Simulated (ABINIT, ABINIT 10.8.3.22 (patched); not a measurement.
## A GW chain in ABINIT: Be2C (Fm-3m)

Wanted: ground state, empty states, screening and self-energy for Be2C (Fm-3m).

Main program and level: ABINIT 10.8.3.22 (patched build); PBE and many-body steps on it, plane waves.

This is a report of a sequence of runs, with most program output left out.

The database entry behind the starting cell differs from later determinations by our own check (0.1 to 0.3 % short, probably kX units), so it need not match the best structure at ambient conditions.

### Step 1. Starting point

It takes space group Fm-3m (No. 225, cubic). Conventional cell: a = 4.330 Å, b = 4.330 Å, c = 4.330 Å, α = 90.00°, β = 90.00°, γ = 90.00°. Nearest to Be lie 4 C at 1.87 Å. C has 8 Be at 1.87 Å nearest. Farther neighbours are not listed.

The cell and positions come from the Crystallography Open Database and are kept as given unless a step says otherwise.

### Step 2. Ground state

This step: ABINIT 10.8.3.22 (patched build); DFT, PBE, plane waves, norm-conserving pseudopotentials.

The ground-state density comes first.

run.abi reads:

```
acell 3*1.0 Angstrom
rprim 
  -0.000000000000 2.165000000000 2.165000000000
  2.165000000000 -0.000000000000 2.165000000000
  2.165000000000 2.165000000000 -0.000000000000
ntypat 2
znucl 4 6
natom 3
typat 1 1 2
xred 
  0.250000000000 0.250000000000 0.250000000000
  0.750000000000 0.750000000000 0.750000000000
  0.000000000000 0.000000000000 0.000000000000
pp_dirpath "pseudos"
pseudos "Be.upf, C.upf"
ecut 38
ngkpt 8 8 8
nshiftk 1
shiftk 0 0 0
kptopt 1
chksymbreak 0
nband 11
occopt 1
tolvrs 1e-10
nstep 60
prtwf 0
optforces 0
optstress 0
indata_prefix "in"
outdata_prefix "out"
tmpdata_prefix "tmp"
```

Run with:

```bash
abinit run.abi > log
```

It took 19 s on 1 MPI rank of Intel Xeon Platinum 8259CL at 2.50GHz (Skylake/Cascade Lake), shared host; peak memory 0.07 GiB.

Numbers from this step:

```yaml
total_energy: -924.0676 eV
gap: 1.174 eV
k_of_the_valence_top: 0, 0, 0
k_of_the_conduction_bottom: 0.5, 0.5, 0
least_direct_gap: 4.172 eV
```

The gap is indirect, with the least direct gap 3.00 eV higher.

### Step 3. Bands along the symmetry lines

The cheap functional maps the bands first; the places of the edges decide which points the dearer methods must see.

run.abi reads:

```
acell 3*1.0 Angstrom
rprim 
  -0.000000000000 2.165000000000 2.165000000000
  2.165000000000 -0.000000000000 2.165000000000
  2.165000000000 2.165000000000 -0.000000000000
ntypat 2
znucl 4 6
natom 3
typat 1 1 2
xred 
  0.250000000000 0.250000000000 0.250000000000
  0.750000000000 0.750000000000 0.750000000000
  0.000000000000 0.000000000000 0.000000000000
pp_dirpath "pseudos"
pseudos "Be.upf, C.upf"
ecut 38
iscf -2
irdden 1
kptopt 0
nkpt 50
kpt 
  0.00000000 0.00000000 0.00000000
  0.06250000 0.00000000 0.06250000
  0.12500000 0.00000000 0.12500000
  0.18750000 0.00000000 0.18750000
  0.25000000 0.00000000 0.25000000
  0.31250000 0.00000000 0.31250000
  0.37500000 0.00000000 0.37500000
  0.43750000 0.00000000 0.43750000
  0.50000000 0.00000000 0.50000000
  0.51562500 0.03125000 0.51562500
  0.53125000 0.06250000 0.53125000
  0.54687500 0.09375000 0.54687500
  0.56250000 0.12500000 0.56250000
  0.57812500 0.15625000 0.57812500
  0.59375000 0.18750000 0.59375000
  0.60937500 0.21875000 0.60937500
  0.62500000 0.25000000 0.62500000
  0.37500000 0.37500000 0.75000000
  0.32812500 0.32812500 0.65625000
  0.28125000 0.28125000 0.56250000
  0.23437500 0.23437500 0.46875000
  0.18750000 0.18750000 0.37500000
  0.14062500 0.14062500 0.28125000
  0.09375000 0.09375000 0.18750000
  0.04687500 0.04687500 0.09375000
  0.00000000 0.00000000 0.00000000
  0.06250000 0.06250000 0.06250000
  0.12500000 0.12500000 0.12500000
  0.18750000 0.18750000 0.18750000
  0.25000000 0.25000000 0.25000000
  0.31250000 0.31250000 0.31250000
  0.37500000 0.37500000 0.37500000
  0.43750000 0.43750000 0.43750000
  0.50000000 0.50000000 0.50000000
  0.50000000 0.46875000 0.53125000
  0.50000000 0.43750000 0.56250000
  0.50000000 0.40625000 0.59375000
  0.50000000 0.37500000 0.62500000
  0.50000000 0.34375000 0.65625000
  0.50000000 0.31250000 0.68750000
  0.50000000 0.28125000 0.71875000
  0.50000000 0.25000000 0.75000000
  0.50000000 0.21875000 0.71875000
  0.50000000 0.18750000 0.68750000
  0.50000000 0.15625000 0.65625000
  0.50000000 0.12500000 0.62500000
  0.50000000 0.09375000 0.59375000
  0.50000000 0.06250000 0.56250000
  0.50000000 0.03125000 0.53125000
  0.50000000 0.00000000 0.50000000
istwfk *1
nband 13
nbdbuf 2
tolwfr 1e-08
nstep 40
prtwf 0
prtvol 0
indata_prefix "in"
outdata_prefix "out"
tmpdata_prefix "tmp"
```

Run with:

```bash
abinit run.abi > log
```

It took 17 s on 1 MPI rank; peak memory 0.07 GiB.

This step gave:

```yaml
gap: 1.174 eV
k_of_the_valence_top: 0, 0, 0
k_of_the_conduction_bottom: 0.5, 0, 0.5
least_direct_gap: 4.172 eV
```

The gap is 1.174 eV, as in the run before at this level.

Electronic bands along the path, in eV, zero at the top of the highest filled band; v1 is the highest filled band, c1 the lowest empty one:

```tsv
point	v4	v3	v2	v1	c1	c2	c3	c4
Γ	-15.02	0.00	0.00	0.00	4.17	4.17	4.17	6.75
halfway	-13.74	-3.15	-3.10	-3.10	4.14	4.95	8.50	8.50
X	-11.42	-6.76	-4.72	-4.72	1.17	5.79	13.26	13.26
halfway	-11.34	-6.64	-5.54	-4.53	2.03	6.38	12.74	12.77
U	-11.26	-6.84	-6.27	-3.98	3.32	8.34	11.56	11.59
jump to K	-11.26	-6.84	-6.27	-3.98	3.32	8.34	11.56	11.59
halfway	-13.58	-5.05	-3.60	-1.09	5.92	6.31	7.73	8.25
Γ	-15.02	0.00	0.00	0.00	4.17	4.17	4.17	6.75
halfway	-14.05	-4.82	-1.16	-1.16	5.52	5.52	6.20	8.63
L	-12.17	-8.71	-1.83	-1.83	5.05	5.05	7.04	9.82
halfway	-11.71	-8.03	-4.11	-3.38	5.18	6.63	9.81	10.66
W	-11.10	-6.25	-5.89	-5.89	5.72	8.16	9.59	9.59
halfway	-11.27	-6.53	-5.56	-5.11	2.96	6.84	11.20	13.19
X	-11.42	-6.76	-4.72	-4.72	1.17	5.79	13.26	13.26
```

### Step 4. Empty states on the mesh, 4×4×4 mesh, 28 bands

The sums over transitions need many empty states on a uniform mesh; this step solves for them.

run.abi reads:

```
acell 3*1.0 Angstrom
rprim 
  -0.000000000000 2.165000000000 2.165000000000
  2.165000000000 -0.000000000000 2.165000000000
  2.165000000000 2.165000000000 -0.000000000000
ntypat 2
znucl 4 6
natom 3
typat 1 1 2
xred 
  0.250000000000 0.250000000000 0.250000000000
  0.750000000000 0.750000000000 0.750000000000
  0.000000000000 0.000000000000 0.000000000000
pp_dirpath "pseudos"
pseudos "Be.upf, C.upf"
ecut 38
ngkpt 4 4 4
nshiftk 1
shiftk 0 0 0
kptopt 1
chksymbreak 0
iscf -2
irdden 1
istwfk *1
nband 28
nbdbuf 4
tolwfr 1e-09
nstep 60
prtvol 0
indata_prefix "in"
outdata_prefix "out"
tmpdata_prefix "tmp"
```

Run with:

```bash
abinit run.abi > log
```

It took 7.4 s on 1 MPI rank; peak memory 0.06 GiB.

Numbers from this step:

| Quantity | Value |
| --- | --- |
| gap | 1.174 eV |
| k of the valence top | 0, 0, 0 |
| k of the conduction bottom | 0.5, 0.5, 0 |
| least direct gap | 4.172 eV |
| k points computed | 8 |
| lowest point of the top converged band, above the valence top | 37.99 eV |

On this mesh the gap is 1.174 eV.

### Step 5. Screening, 4×4×4 mesh, 24 bands, screening to 119.7 eV

The RPA dielectric matrix is built and inverted for each q.

This step: RPA screening on PBE, plane waves, norm-conserving pseudopotentials.

Edit run.abi of step 4 so:

```diff
@@ -21,10 +21,11 @@
 chksymbreak 0
-iscf -2
-irdden 1
 istwfk *1
-nband 28
-nbdbuf 4
-tolwfr 1e-09
-nstep 60
-prtvol 0
+occopt 1
+irdwfk 1
+optdriver 3
+nband 24
+ecuteps 4.4
+inclvkb 2
+awtr 1
+symchi 1
 indata_prefix "in"
```

Run with:

```bash
abinit run.abi > log
```

Wall time 6.5 s (1 MPI rank); peak memory 0.11 GiB.

Numbers from this step:

| Item | Value |
| --- | --- |
| ε∞ with local fields, on this mesh, along the program's q direction | 8.250 |
| the same without local fields | 9.011 |
| plasma frequency | 28.55 eV |
| plane waves in the screening matrix | 59 |

Local fields lower ε∞ by 8 %. On a Γ-centred mesh this coarse the value itself is usually too large, while a short band sum pulls it down.

### Step 6. Self-energy, 4×4×4 mesh, 24 bands, screening to 119.7 eV

The self-energy is evaluated for the states that the input lists, and the levels follow from it, in one-shot runs by the linearised quasiparticle equation.

This step: G0W0 on PBE, plane waves, norm-conserving pseudopotentials.

Edit run.abi of step 5 so:

```diff
@@ -24,8 +24,17 @@
 irdwfk 1
-optdriver 3
+optdriver 4
 nband 24
+gwcalctyp 0
+ecutsigx 38
+symsigma 1
+nkptgw 2
+kptgw 
+  0.0000000000 0.0000000000 0.0000000000
+  0.5000000000 0.5000000000 0.0000000000
+bdgw 
+  4 9
+  5 8
 ecuteps 4.4
-inclvkb 2
-awtr 1
-symchi 1
+irdscr 1
+ppmodel 1
 indata_prefix "in"
```

Run with:

```bash
abinit run.abi > log
```

Elapsed: 3.7 s, on 1 MPI rank; peak memory 0.12 GiB.

Numbers from this step:

- G0W0 gap on the points computed: 1.619 eV
- starting gap on the mesh: 1.174 eV
- k of the valence top: 0, 0, 0
- k of the conduction bottom: 0.5, 0.5, 0
- Z at the valence top: 0.808
- Z at the conduction bottom: 0.829
- least direct G0W0 gap on the computed points: 5.113 eV

The gap on the mesh goes from 1.17 eV to 1.62 eV, a correction of +0.44 eV.

Limits: finite bands, cutoff and mesh; coarse k mesh. v1 is the top filled band, c1 the lowest empty one. Levels before and after the correction, in eV, zero at the valence-band top of each column:

```tsv
	conduction bottom	valence top
Kohn-Sham	1.17	0.00
G0W0	1.62	0.00
```

```tsv
	level	energy (eV)
Kohn-Sham	Γ v3-v1	0.000
Kohn-Sham	Γ c1-c3	4.172
Kohn-Sham	(0.5 0.5 0) v2-v1	-4.721
Kohn-Sham	(0.5 0.5 0) c1	1.174
Kohn-Sham	(0.5 0.5 0) c2	5.788
G0W0	Γ v3-v1	0.000
G0W0	Γ c1-c3	5.113
G0W0	(0.5 0.5 0) v2-v1	-5.222
G0W0	(0.5 0.5 0) c1	1.619
G0W0	(0.5 0.5 0) c2	6.661
```

### Step 7. Where the time went

Times are wall times on 1 MPI rank of Intel Xeon Platinum 8259CL at 2.50GHz (Skylake/Cascade Lake), shared host, good to a factor of about two.

```tsv
step	time	share	memory (GiB)
ground state	19 s	35 %	0.07
bands along the symmetry lines	17 s	32 %	0.07
empty states on the mesh	7.4 s	14 %	0.06
screening	6.5 s	12 %	0.11
self-energy	3.7 s	7 %	0.12
```

### Step 8. What came out

- PBE gap: 1.17 eV, indirect
- G0W0 gap on the mesh: 1.62 eV
- GW settings: 4×4×4 mesh, 24 bands, screening to 119.7 eV, Godby-Needs plasmon pole
- known limits: not at the basis limit; coarse k mesh

G0W0 moves the gap on the mesh from 1.17 eV to 1.62 eV (+0.44 eV), with Z of 0.81 and 0.83 at the edges. Local fields lower the RPA ε∞ on this mesh from 9.01 to 8.25; a Γ-centred mesh this coarse tends to raise both, most where the direct gap is narrow, while a short band sum lowers them. Only 2 of the mesh's irreducible points were corrected, so a valley elsewhere could overtake. Bands and cutoff are finite, so the gap is not at the basis limit. The miss can reach some tenths of an eV and take either sign; the mesh is an error of its own. In the G0W0 run levels were corrected at 2 k points alone, so a gap called «on the mesh» is the least over those, and an edge elsewhere would be missed. The 4×4×4 mesh is coarse for this cell, which bears on the long-range parts of exchange and screening.

[Paths, hosts, dates, memory and timing lines, banners, echoed tables and standing remarks are left out of the program output.]

[Logs are printed without paths, hosts, clocks, repeated set-up lines and the standing remarks that a program may print on its own settings, such as how far it seeks lower states.]

[Runs of the session that timed out or met a known fault of the program may be left out.]

[Hosts, paths, dates, database ids (printed as entryN), source tags and the programs' standing remarks are cut or masked in the printed files.]

[G0W0 gaps are taken among the corrected bands and points alone; a level outside them can change the order at an edge.]

[Where the unnamed code stands beside ABINIT at settings called matched, ABINIT's density can come from a denser mesh and the files from another edition; pairs whose starting gaps differed by over 0.03 eV were left out, so agreement reads better than it is.]
